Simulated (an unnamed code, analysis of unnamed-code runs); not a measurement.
## Migration in Ba2ZnF6 (I4/mmm): V_F hop (2.9 Å), charge 0

How high is the barrier when F changes place in Ba2ZnF6 (I4/mmm)? The case: V_F hop (2.9 Å), charge 0, in a cell of 54 host atoms with 1 F taken out.

Calculated with the unnamed code; plane-wave PAW DFT, PBEsol; nudged elastic band between two relaxed defect structures.

**1. Starting point**

The cell holds 53 atoms: 12 Ba, 6 Zn and 35 F. Its edges and angles: a = 8.214 Å, b = 12.321 Å, c = 8.445 Å, α = 104.1°, β = 104.1°, γ = 90.0°. It derives from Ba2ZnF6 (space group I4/mmm). Nearest the centre at fractional (0.375, 0.583, 0.000): Zn12 at 1.45 Å, F24 at 1.45 Å, F13 at 2.42 Å, F14 at 2.42 Å, Ba10 at 2.80 Å, Ba46 at 2.80 Å, F15 at 3.25 Å, F18 at 3.25 Å.

The cell's shortest repeat is 8.2 Å.

**2. Relaxation of the start point, charge 0**

The ends come first: from an unrelaxed start the top is counted from too high an energy, and the barrier comes out too low. Small random displacements break the symmetry of the ideal sites, so that the defect can distort if it gains by it. The cell holds an odd number of electrons, so the run is spin-polarised with the moment held at 1 μB.

File q0_M1.start/input.yaml:

```yaml
crystal:
  lattice:
    - [0.0, -8.21403502, 0.0]
    - [12.32105253, 0.0, 0.0]
    - [-2.05350875, 2.05350875, 7.92981408]
  atoms:
    - { symbol: Ba, position: [0.4244274, 0.2829516, 0.69770961] }
    - { symbol: Ba, position: [0.0755726, 0.05038173, 0.30229039] }
    - { symbol: Zn, position: [0.25, 0.16666667, 0.0] }
    - { symbol: F, position: [0.31114189, 0.20742793, 0.24456755] }
    - { symbol: F, position: [0.18885811, 0.12590541, 0.75543245] }
    - { symbol: F, position: [0.25, 0.0, 0.0] }
    - { symbol: F, position: [0.125, 0.25, 0.5] }
    - { symbol: F, position: [0.375, 0.08333333, 0.5] }
    - { symbol: F, position: [0.0, 0.16666667, 0.0] }
    - { symbol: Ba, position: [0.4244274, 0.61628494, 0.69770961] }
    - { symbol: Ba, position: [0.0755726, 0.38371506, 0.30229039] }
    - { symbol: Zn, position: [0.25, 0.5, 0.0] }
    - { symbol: F, position: [0.31114189, 0.54076126, 0.24456755] }
    - { symbol: F, position: [0.18885811, 0.45923874, 0.75543245] }
    - { symbol: F, position: [0.25, 0.33333333, 0.0] }
    - { symbol: F, position: [0.125, 0.58333333, 0.5] }
    - { symbol: F, position: [0.375, 0.41666667, 0.5] }
    - { symbol: F, position: [0.0, 0.5, 0.0] }
    - { symbol: Ba, position: [0.4244274, 0.94961827, 0.69770961] }
    - { symbol: Ba, position: [0.0755726, 0.7170484, 0.30229039] }
    - { symbol: Zn, position: [0.25, 0.83333333, 0.0] }
    - { symbol: F, position: [0.31114189, 0.87409459, 0.24456755] }
    - { symbol: F, position: [0.18885811, 0.79257207, 0.75543245] }
    - { symbol: F, position: [0.25, 0.66666667, 0.0] }
    - { symbol: F, position: [0.125, 0.91666667, 0.5] }
    - { symbol: F, position: [0.375, 0.75, 0.5] }
    - { symbol: F, position: [0.0, 0.83333333, 0.0] }
    - { symbol: Ba, position: [0.9244274, 0.2829516, 0.69770961] }
    - { symbol: Ba, position: [0.5755726, 0.05038173, 0.30229039] }
    - { symbol: Zn, position: [0.75, 0.16666667, 0.0] }
    - { symbol: F, position: [0.81114189, 0.20742793, 0.24456755] }
    - { symbol: F, position: [0.68885811, 0.12590541, 0.75543245] }
    - { symbol: F, position: [0.75, 0.0, 0.0] }
    - { symbol: F, position: [0.625, 0.25, 0.5] }
    - { symbol: F, position: [0.875, 0.08333333, 0.5] }
    - { symbol: F, position: [0.5, 0.16666667, 0.0] }
    - { symbol: Ba, position: [0.9244274, 0.61628494, 0.69770961] }
    - { symbol: Ba, position: [0.5755726, 0.38371506, 0.30229039] }
    - { symbol: Zn, position: [0.75, 0.5, 0.0] }
    - { symbol: F, position: [0.81114189, 0.54076126, 0.24456755] }
    - { symbol: F, position: [0.68885811, 0.45923874, 0.75543245] }
    - { symbol: F, position: [0.75, 0.33333333, 0.0] }
    - { symbol: F, position: [0.625, 0.58333333, 0.5] }
    - { symbol: F, position: [0.875, 0.41666667, 0.5] }
    - { symbol: Ba, position: [0.9244274, 0.94961827, 0.69770961] }
    - { symbol: Ba, position: [0.5755726, 0.7170484, 0.30229039] }
    - { symbol: Zn, position: [0.75, 0.83333333, 0.0] }
    - { symbol: F, position: [0.81114189, 0.87409459, 0.24456755] }
    - { symbol: F, position: [0.68885811, 0.79257207, 0.75543245] }
    - { symbol: F, position: [0.75, 0.66666667, 0.0] }
    - { symbol: F, position: [0.625, 0.91666667, 0.5] }
    - { symbol: F, position: [0.875, 0.75, 0.5] }
    - { symbol: F, position: [0.5, 0.83333333, 0.0] }
basis:
  ecutwfc: 420
  xc_grid: 2
hamiltonian:
  xc: pbesol
kpoints:
  mp_grid: { grid: [1, 1, 1], shift: [0.25, 0.25, 0.25] }
magnetization:
  spin_polarized: true
  initial_magnetization: 1
  spin_locking: { lock_magnetization: hard }
scf:
  occupations: { method: fixed }
  max_iter: 120
output:
  forces: true
relax:
  f_tol: 0.02
  max_steps: 70
  random_displacement: { amplitude: 0.03, seed: 2529 }
```

Started as:

```
$ dft run input.yaml --threads 4 --pin off --max-ram 14131MiB --backend cpu --events-out ev --progress --plain --runs-dir out
```

Numbers of over 12 decimals in the logs are rounded to 6 here.

What it wrote:

```text
[... repeated set-up lines and file paths are left out, and long positions are rounded to six places ...]
The last accepted step is kept in <dir> (removed where the run ends without a failure and the disk answers)
Engine: dft, aarch64-unknown-linux-gnu
Pseudopotentials: kind: paw
Pseudopotential: Ba, paw, valence charge 10, recommended cutoff 420 eV (normal), Ba.paw
Pseudopotential: Zn, paw, valence charge 12, recommended cutoff 420 eV (normal), Zn.paw
Pseudopotential: F, paw, valence charge 7, recommended cutoff 420 eV (normal), F.paw
Functional definition: PBEsol
  exchange = pbesol_x
  correlation = pbesol_c
Crystal: 53 atoms, lattice volume = 802.541 Å³
Basis set: ecut = 420 eV, 15695 PW (Γ), exchange–correlation on 120×180×120 points (8 copies of the dense FFT grid, shifted against one another)
Bands: 272, of which v1, the nominal top of the filled ones, is band 219 counted from 1 (218 counted from 0)
Symmetry: 1 space group operations
k-points: 1
Non-local potential: Ba, projectors of the file, l = 0: 3, l = 1: 2, l = 2: 2, l = 3: 2
Non-local potential: Zn, projectors of the file, l = 0: 2, l = 1: 2, l = 2: 3, l = 3: 1
Non-local potential: F, projectors of the file, l = 0: 2, l = 1: 2, l = 2: 1
PAW form: soft (Blöchl's): semilocal exchange-correlation on the pseudo side does not see the compensation charge
PAW frozen core: Ba, regenerated for the run's functional, and the local potential with it (the file was generated under x = pbe(κ = 0.804, μ = 0.219515), c = pbe(β = 0.066725))
PAW frozen core: Zn, regenerated for the run's functional, and the local potential with it (the file was generated under x = pbe(κ = 0.804, μ = 0.219515), c = pbe(β = 0.066725))
PAW frozen core: F, regenerated for the run's functional, and the local potential with it (the file was generated under x = pbe(κ = 0.804, μ = 0.219515), c = pbe(β = 0.066725))
PAW one-centre angular grid: Ba, 194 points (default); XC on 64 Gauss nodes
PAW one-centre angular grid: Zn, 590 points (default); XC on 64 Gauss nodes
PAW one-centre angular grid: F, 110 points (default); XC on 64 Gauss nodes
Initial density: superposition of atomic densities (chi_scale 0.1, normalization cell, long waves kept (reshape's long-wave potential 0.44 eV rms))
Starting moments: Σ|m| = 1 μB on 53 of 53 sites
Initial wavefunctions: pseudopotential atomic-orbital guess
Functional: x = pbesol(κ = 0.804, μ = 0.123457), c = pbesol(β = 0.046)
SCF iter   1: F=—  HF=-118191.053934 eV  |F-HF|=—  |Δ(HF+E_count)|=         —  Δρ=8.83e-2 (↑8.83e-2 ↓8.83e-2)  dr2=2.14e2  dr2_m=5.74e-2  M=1.000 μB ∫|m|=1.066 μB  β_m=0.30  ethr=3.10e-3  ⟨swp⟩=6.0  Hψ=2052  notcnv=0  defer=98
preconditioner: auto → Resta (q_TF=auto, 2.465 Å⁻¹)  ε∞=4.8  [insulator: Δε(μ)=1.112 eV  Ē_g=13.611 eV  n_scr=198 (ndim 8)  ℏωp=26.6 eV  f_vac=0.000  ε∞_Penn≈4.8]
spin=Collinear: Resta preconditioning applied to the charge; magnetization (m = ρ↑ − ρ↓) channel mixes plain (no charge-response kernel on spin).
SCF iter   2: F=—  HF=-118142.376615 eV  |F-HF|=—  |Δ(HF+E_count)|=    4.87e1  Δρ=2.82e-2 (↑2.82e-2 ↓2.82e-2)  dr2=3.32e1  dr2_m=3.32e-2  M=1.000 μB ∫|m|=1.056 μB  β_m=0.36  ethr=3.10e-3  ⟨swp⟩=4.0  Hψ=1030  notcnv=0  defer=100
SCF iter   3: F=—  HF=-118133.750114 eV  |F-HF|=—  |Δ(HF+E_count)|=    8.63e0  Δρ=1.29e-2 (↑1.25e-2 ↓1.29e-2)  dr2=8.72e0  dr2_m=1.14e-2  M=1.000 μB ∫|m|=1.042 μB  β_m=0.66  ethr=3.10e-3  ⟨swp⟩=3.0  Hψ=876  notcnv=0  defer=99
SCF iter   4: F=—  HF=-118130.106155 eV  |F-HF|=—  |Δ(HF+E_count)|=    3.64e0  Δρ=4.10e-3 (↑4.03e-3 ↓4.10e-3)  dr2=4.05e-1  dr2_m=3.62e-4  M=1.000 μB ∫|m|=1.024 μB  β_m=0.77  ethr=1.99e-3  ⟨swp⟩=3.5  Hψ=1035  notcnv=0  defer=103
SCF iter   5: F=—  HF=-118130.113939 eV  |F-HF|=—  |Δ(HF+E_count)|=   7.78e-3  Δρ=2.97e-3 (↑2.97e-3 ↓2.95e-3)  dr2=2.09e-1  dr2_m=3.92e-5  M=1.000 μB ∫|m|=1.023 μB  β_m=0.71  ethr=9.27e-5  ⟨swp⟩=3.0  Hψ=863  notcnv=0  defer=103
SCF iter   6: F=—  HF=-118130.070087 eV  |F-HF|=—  |Δ(HF+E_count)|=   4.39e-2  Δρ=5.25e-4 (↑5.11e-4 ↓5.25e-4)  dr2=1.39e-2  dr2_m=6.99e-6  M=1.000 μB ∫|m|=1.022 μB  β_m=0.78  ethr=4.79e-5  ⟨swp⟩=4.0  Hψ=810  notcnv=0  defer=103
SCF iter   7: F=—  HF=-118130.071027 eV  |F-HF|=—  |Δ(HF+E_count)|=   9.40e-4  Δρ=3.32e-4 (↑3.27e-4 ↓3.32e-4)  dr2=2.30e-3  dr2_m=1.28e-6  M=1.000 μB ∫|m|=1.022 μB  β_m=0.70  ethr=3.17e-6  ⟨swp⟩=3.0  Hψ=936  notcnv=0  defer=103
SCF iter   8: F=—  HF=-118130.071252 eV  |F-HF|=—  |Δ(HF+E_count)|=   2.25e-4  Δρ=1.33e-4 (↑1.33e-4 ↓1.32e-4)  dr2=4.28e-4  dr2_m=5.35e-7  M=1.000 μB ∫|m|=1.022 μB  β_m=0.74  ethr=5.26e-7  ⟨swp⟩=2.5  Hψ=868  notcnv=0  defer=103
SCF iter   9: F=—  HF=-118130.071325 eV  |F-HF|=—  |Δ(HF+E_count)|=   7.27e-5  Δρ=3.37e-5 (↑3.37e-5 ↓3.34e-5)  dr2=4.77e-5  dr2_m=2.23e-8  M=1.000 μB ∫|m|=1.022 μB  β_m=0.86  ethr=9.79e-8  ⟨swp⟩=2.0  Hψ=720  notcnv=0  defer=103
SCF iter  10: F=—  HF=-118130.071333 eV  |F-HF|=—  |Δ(HF+E_count)|=   8.71e-6  Δρ=2.59e-5 (↑2.55e-5 ↓2.59e-5)  dr2=1.38e-5  dr2_m=4.65e-9  M=1.000 μB ∫|m|=1.022 μB  β_m=0.75  ethr=2.29e-9  ⟨swp⟩=4.0  Hψ=1861  notcnv=0
SCF iter  11: F=-118130.071332 eV  HF=-118130.071331 eV  |F-HF|=1.57e-7  |Δ(HF+E_count)|=   2.02e-6  Δρ=6.87e-6 (↑6.87e-6 ↓6.87e-6)  dr2=1.65e-6  dr2_m=1.15e-9  M=1.000 μB ∫|m|=1.022 μB  ethr=2.29e-9  ⟨swp⟩=4.0  Hψ=1414  notcnv=0
SCF 1 converged in 11 iterations: F = -118130.071332 eV  dr2 = 1.65e-6
  greatest PAW one-centre occupation: 0.995 electrons in one spin orbital (limit 2), on the Zn atom at site 38 (counted from 0), in its partial waves of l = 2
relax step   1: F+E_penalty+E_count = -118130.07133154 eV  Δ(F+E_penalty+E_count) = +0.000e0 eV  max|allowed force component| = 6.476e-1 eV/Å  Δτ_max = 0.0000 Å  (11 SCF iters, dr2 threshold 1.00e-5 eV, accepted)
[... the SCF cycles and remarks between the steps are left out from here to the last step ...]
relax step   2: F+E_penalty+E_count = -118129.85033686 eV  Δ(F+E_penalty+E_count) = +2.210e-1 eV  max|allowed force component| = 7.237e-1 eV/Å  Δτ_max = 0.1689 Å  (7 SCF iters, dr2 threshold 2.62e-5 eV, rejected (line search))
relax step   3: F+E_penalty+E_count = -118130.25577653 eV  Δ(F+E_penalty+E_count) = -1.844e-1 eV  max|allowed force component| = 1.728e-1 eV/Å  Δτ_max = 0.0844 Å  (10 SCF iters, accepted)
relax step   4: F+E_penalty+E_count = -118130.27251650 eV  Δ(F+E_penalty+E_count) = -1.674e-2 eV  max|allowed force component| = 7.681e-2 eV/Å  Δτ_max = 0.0523 Å  (7 SCF iters, dr2 threshold 1.87e-6 eV, accepted)
relax step   5: F+E_penalty+E_count = -118130.28258288 eV  Δ(F+E_penalty+E_count) = -1.007e-2 eV  max|allowed force component| = 5.263e-2 eV/Å  Δτ_max = 0.0510 Å  (8 SCF iters, dr2 threshold 4.20e-7 eV, accepted)
relax step   6: F+E_penalty+E_count = -118130.30627671 eV  Δ(F+E_penalty+E_count) = -2.369e-2 eV  max|allowed force component| = 1.371e-1 eV/Å  Δτ_max = 0.1064 Å  (9 SCF iters, dr2 threshold 5.47e-7 eV, accepted)
relax step   7: F+E_penalty+E_count = -118130.33566049 eV  Δ(F+E_penalty+E_count) = -2.938e-2 eV  max|allowed force component| = 1.988e-1 eV/Å  Δτ_max = 0.1972 Å  (8 SCF iters, dr2 threshold 8.82e-6 eV, accepted)
relax step   8: F+E_penalty+E_count = -118130.42772930 eV  Δ(F+E_penalty+E_count) = -9.207e-2 eV  max|allowed force component| = 9.718e-2 eV/Å  Δτ_max = 0.2000 Å  (7 SCF iters, dr2 threshold 3.95e-5 eV, accepted)
relax step   9: F+E_penalty+E_count = -118130.43853883 eV  Δ(F+E_penalty+E_count) = -1.081e-2 eV  max|allowed force component| = 7.114e-2 eV/Å  Δτ_max = 0.1186 Å  (7 SCF iters, dr2 threshold 2.26e-6 eV, accepted)
relax step  10: F+E_penalty+E_count = -118130.43990201 eV  Δ(F+E_penalty+E_count) = -1.363e-3 eV  max|allowed force component| = 6.358e-2 eV/Å  Δτ_max = 0.0743 Å  (7 SCF iters, dr2 threshold 1.21e-6 eV, accepted)
relax step  11: F+E_penalty+E_count = -118130.44207435 eV  Δ(F+E_penalty+E_count) = -2.172e-3 eV  max|allowed force component| = 2.877e-2 eV/Å  Δτ_max = 0.0464 Å  (7 SCF iters, dr2 threshold 2.17e-6 eV, accepted)
SCF iter   1: F=—  HF=-118130.445036 eV  |F-HF|=—  |Δ(HF+E_count)|=         —  Δρ=6.61e-4 (↑6.34e-4 ↓6.61e-4)  dr2=6.70e-3  dr2_m=2.71e-5  M=1.000 μB ∫|m|=1.025 μB  β_m=0.30  ethr=1.66e-5  ⟨swp⟩=3.0  Hψ=1002  notcnv=0  defer=103
SCF iter   2: F=—  HF=-118130.443345 eV  |F-HF|=—  |Δ(HF+E_count)|=   1.69e-3  Δρ=4.38e-4 (↑4.20e-4 ↓4.38e-4)  dr2=2.97e-3  dr2_m=1.27e-5  M=1.000 μB ∫|m|=1.024 μB  β_m=0.58  ethr=1.53e-6  ⟨swp⟩=2.0  Hψ=709  notcnv=0  defer=103
SCF iter   3: F=—  HF=-118130.442136 eV  |F-HF|=—  |Δ(HF+E_count)|=   1.21e-3  Δρ=3.97e-5 (↑3.97e-5 ↓3.90e-5)  dr2=2.65e-5  dr2_m=3.50e-7  M=1.000 μB ∫|m|=1.024 μB  β_m=0.65  ethr=6.80e-7  ⟨swp⟩=2.0  Hψ=850  notcnv=0  defer=103
SCF iter   4: F=—  HF=-118130.442859 eV  |F-HF|=—  |Δ(HF+E_count)|=   7.23e-4  Δρ=2.27e-5 (↑2.20e-5 ↓2.27e-5)  dr2=9.40e-6  dr2_m=3.77e-8  M=1.000 μB ∫|m|=1.024 μB  β_m=0.69  ethr=6.06e-9  ⟨swp⟩=2.0  Hψ=859  notcnv=0  defer=92
SCF iter   5: F=—  HF=-118130.442860 eV  |F-HF|=—  |Δ(HF+E_count)|=   7.76e-7  Δρ=5.98e-6 (↑5.86e-6 ↓5.98e-6)  dr2=9.51e-7  dr2_m=7.08e-9  M=1.000 μB ∫|m|=1.024 μB  β_m=0.66  ethr=2.15e-9  ⟨swp⟩=2.0  Hψ=723  notcnv=0  defer=92
SCF iter   6: F=—  HF=-118130.442860 eV  |F-HF|=—  |Δ(HF+E_count)|=   1.16e-7  Δρ=2.94e-6 (↑2.94e-6 ↓2.82e-6)  dr2=2.78e-7  dr2_m=2.86e-9  M=1.000 μB ∫|m|=1.024 μB  β_m=0.68  ethr=2.18e-10  ⟨swp⟩=2.5  Hψ=862  notcnv=0  defer=92
SCF iter   7: F=-118130.442860 eV  HF=-118130.442860 eV  |F-HF|=6.66e-9  |Δ(HF+E_count)|=   2.19e-8  Δρ=1.23e-6 (↑1.23e-6 ↓1.20e-6)  dr2=5.10e-8  dr2_m=1.45e-10  M=1.000 μB ∫|m|=1.024 μB  ethr=2.29e-11  ⟨swp⟩=4.0  Hψ=1532  notcnv=0
SCF 12 converged in 7 iterations: F = -118130.442860 eV  dr2 = 5.10e-8
relax step  12: F+E_penalty+E_count = -118130.44285980 eV  Δ(F+E_penalty+E_count) = -7.855e-4 eV  max|allowed force component| = 7.495e-3 eV/Å  Δτ_max = 0.0136 Å  (7 SCF iters, accepted)
SCF converged after 7 iterations
Stability checked in part: among states of this total moment the steps that led to this state did not find it unstable. No probe was made; neither looks for a lower state of another moment (fixed_total_moment; see scf.lower_state_search)
Magnetization: 1.0000 μB (219.0000 up, 218.0000 down)
Absolute magnetization: 1.0379 μB (∫|ρ↑−ρ↓|, with the PAW one-centre terms)
Spin contamination: 0.0015 ħ² per cell (⟨S²⟩ above its minimum at these occupations)
Per-site moments (μB) at R_I (Å): [(0.00882148, 1.051109), (2.268399578563555e-5, 1.051797), (0.000404055, 0.794260), [... 50 left out ...]
Free energy (F): -118130.442860 eV
Harris-Foulkes:  -118130.442860 eV  (|F-HF|=6.66e-9)
Internal energy: -118130.442860 eV  (E = F + TS)
E sigma→0 (E₀):  -118130.442860 eV
Fermi energy:    8.797159 (↑ 8.797159, ↓ 5.453334) eV
--- Per-component energies (eV) ---
  E_band       = -897.967320
  E_kinetic    = 10044.857608
  E_local      = -35155.724388  (includes V_loc(G=0)·N_el)
  E_nonlocal   = 7026.963521
  E_hartree    = 13945.803474
  E_xc         = -5579.625722
  E_vxc        = -5507.073810  (∫ρ·V_xc dr)
  E_paw        = -79252.054634  (= ΣΔE_a)
  E_vpaw       = -5198.663338  (= ΣTr[D̂ρ^β])
  E_aug_tail   = 0.069012  (compensation charges beyond the density's cutoff)
  E_ewald      = -29168.818549
  E_core_change = 8.086820  (= ΣΔE_core)
  E_smearing   = -0.000000  (= −TS)
  E_closure    = 0.000000  (closes the sum)
  Σ components = -118130.442860   (vs F -118130.442860, Δ=0.00e0)
--- Forces (eV/Å), atoms counted from 1 ---
  atom   1  Ba    -0.00408090     0.00062458    -0.00168194
  atom   2  Ba     0.00170779    -0.00469399    -0.00084288
  [... 7 atoms left out ...]
  atom  10  Ba     0.00222122    -0.00270125    -0.00444808
  [... 1 atom left out ...]
  atom  12  Zn     0.00116122     0.00749674     0.00264851
  atom  13  F     -0.00092045    -0.00117948    -0.00575378
  atom  14  F     -0.00235587     0.00045525     0.00231757
  atom  15  F      0.00743020    -0.00178558    -0.00108257
  [... 2 atoms left out ...]
  atom  18  F     -0.00074736    -0.00700451    -0.00150772
  [... 5 atoms left out ...]
  atom  24  F     -0.00494979    -0.00045003     0.00248631
  [... 14 atoms left out ...]
  atom  39  Zn    -0.00281502    -0.00516360     0.00404694
  [... 6 atoms left out ...]
  atom  46  Ba     0.00192447     0.00529102     0.00384069
  [... 3 atoms left out ...]
  atom  50  F      0.00640056    -0.00023280    -0.00078031
  [... 3 atoms left out ...]
  max |Σ_I F_I| component: 1.18e-4 eV/Å
--- Relaxed structure (12 steps of the walk, 11 accepted, 0 SCFs on fresh bases) ---
  F+E_penalty+E_count = -118130.44285980 eV   max|allowed force component| = 7.495e-3 eV/Å
  atoms:
    - { symbol: Ba, position: [0.421491, 0.279530, 0.692815] }
    - { symbol: Ba, position: [0.070272, 0.051885, 0.306064] }
    [... 7 atoms left out ...]
    - { symbol: Ba, position: [0.427004, 0.616649, 0.692613] }
    [... 1 atom left out ...]
    - { symbol: Zn, position: [0.253704, 0.499142, 0.004280] }
    - { symbol: F, position: [0.333301, 0.531604, 0.245149] }
    - { symbol: F, position: [0.200448, 0.463743, 0.762551] }
    - { symbol: F, position: [0.196451, 0.331519, -0.002245] }
    [... 2 atoms left out ...]
    - { symbol: F, position: [0.002237, 0.521014, 0.009575] }
    [... 5 atoms left out ...]
    - { symbol: F, position: [0.254813, 0.670857, 0.019963] }
    [... 14 atoms left out ...]
    - { symbol: Zn, position: [0.736582, 0.496602, -0.002336] }
    [... 6 atoms left out ...]
    - { symbol: Ba, position: [0.582453, 0.713649, 0.304216] }
    [... 3 atoms left out ...]
    - { symbol: F, position: [0.741186, 0.664114, -0.023312] }
    [... 3 atoms left out ...]
```

Wall time 3.2 min (4 threads of Arm Neoverse V2, shared host); peak memory 2.2 GiB; 13 min of CPU time.

The steps of the relaxation:

| step | energy less that of the first step (eV) | largest force component (eV/Å) |
| --- | --- | --- |
| 1 | 0.0000 | 0.6476 |
| 2 | 0.2210 | 0.7237 |
| 3 | -0.1844 | 0.1728 |
| 4 | -0.2012 | 0.0768 |
| 5 | -0.2113 | 0.0526 |
| 6 | -0.2349 | 0.1371 |
| 7 | -0.2643 | 0.1988 |
| 8 | -0.3564 | 0.0972 |
| 9 | -0.3672 | 0.0711 |
| 10 | -0.3686 | 0.0636 |
| 11 | -0.3707 | 0.0288 |
| 12 | -0.3715 | 0.0075 |

Relaxation step 2 was tried and not accepted.

The atoms that moved most (Å, from the sites as typed, ahead of the random displacement, the mean shift of all atoms taken out):

| atom | dx | dy | dz | length |
| --- | --- | --- | --- | --- |
| F9 | -0.483 | 0.004 | 0.012 | 0.483 |
| F36 | 0.481 | 0.006 | -0.009 | 0.481 |
| F53 | -0.158 | -0.002 | 0.435 | 0.463 |
| F42 | -0.041 | -0.451 | 0.011 | 0.453 |
| F15 | -0.019 | 0.438 | -0.022 | 0.439 |
| F6 | 0.026 | -0.413 | -0.092 | 0.424 |
| F27 | 0.148 | 0.000 | -0.374 | 0.402 |
| F33 | 0.018 | 0.365 | 0.092 | 0.377 |

Neighbours of F24 at the end:

| atom | distance (Å) |
| --- | --- |
| Zn21 | 2.072 |
| Zn12 | 2.087 |
| F18 | 2.748 |
| F53 | 2.807 |
| F22 | 2.808 |
| F13 | 2.822 |
| F23 | 2.837 |
| F14 | 2.875 |

Read from the output:

| Item | Value |
| --- | --- |
| free energy | -118130.4429 eV |
| total moment | 1 μB |
| integral of the absolute spin density | 1.038 μB |
| spin contamination | 0.001541 |
| r.m.s. move of the farther half of the atoms | 0.1974 Å |
| largest move from the ideal geometry of this structure, a common shift of the far atoms taken out | 0.4850 Å |

The relaxation gained 0.372 eV and ended with a largest force component of 0.0075 eV/Å.

(Part 1 of 4 ends here.)

[Logs are printed without paths, hosts, clocks, repeated set-up lines and the standing remarks that a program may print on its own settings, such as how far it seeks lower states.]

[Hosts, paths, dates, database ids (printed as entryN), source tags and the programs' standing remarks are cut or masked in the printed files.]
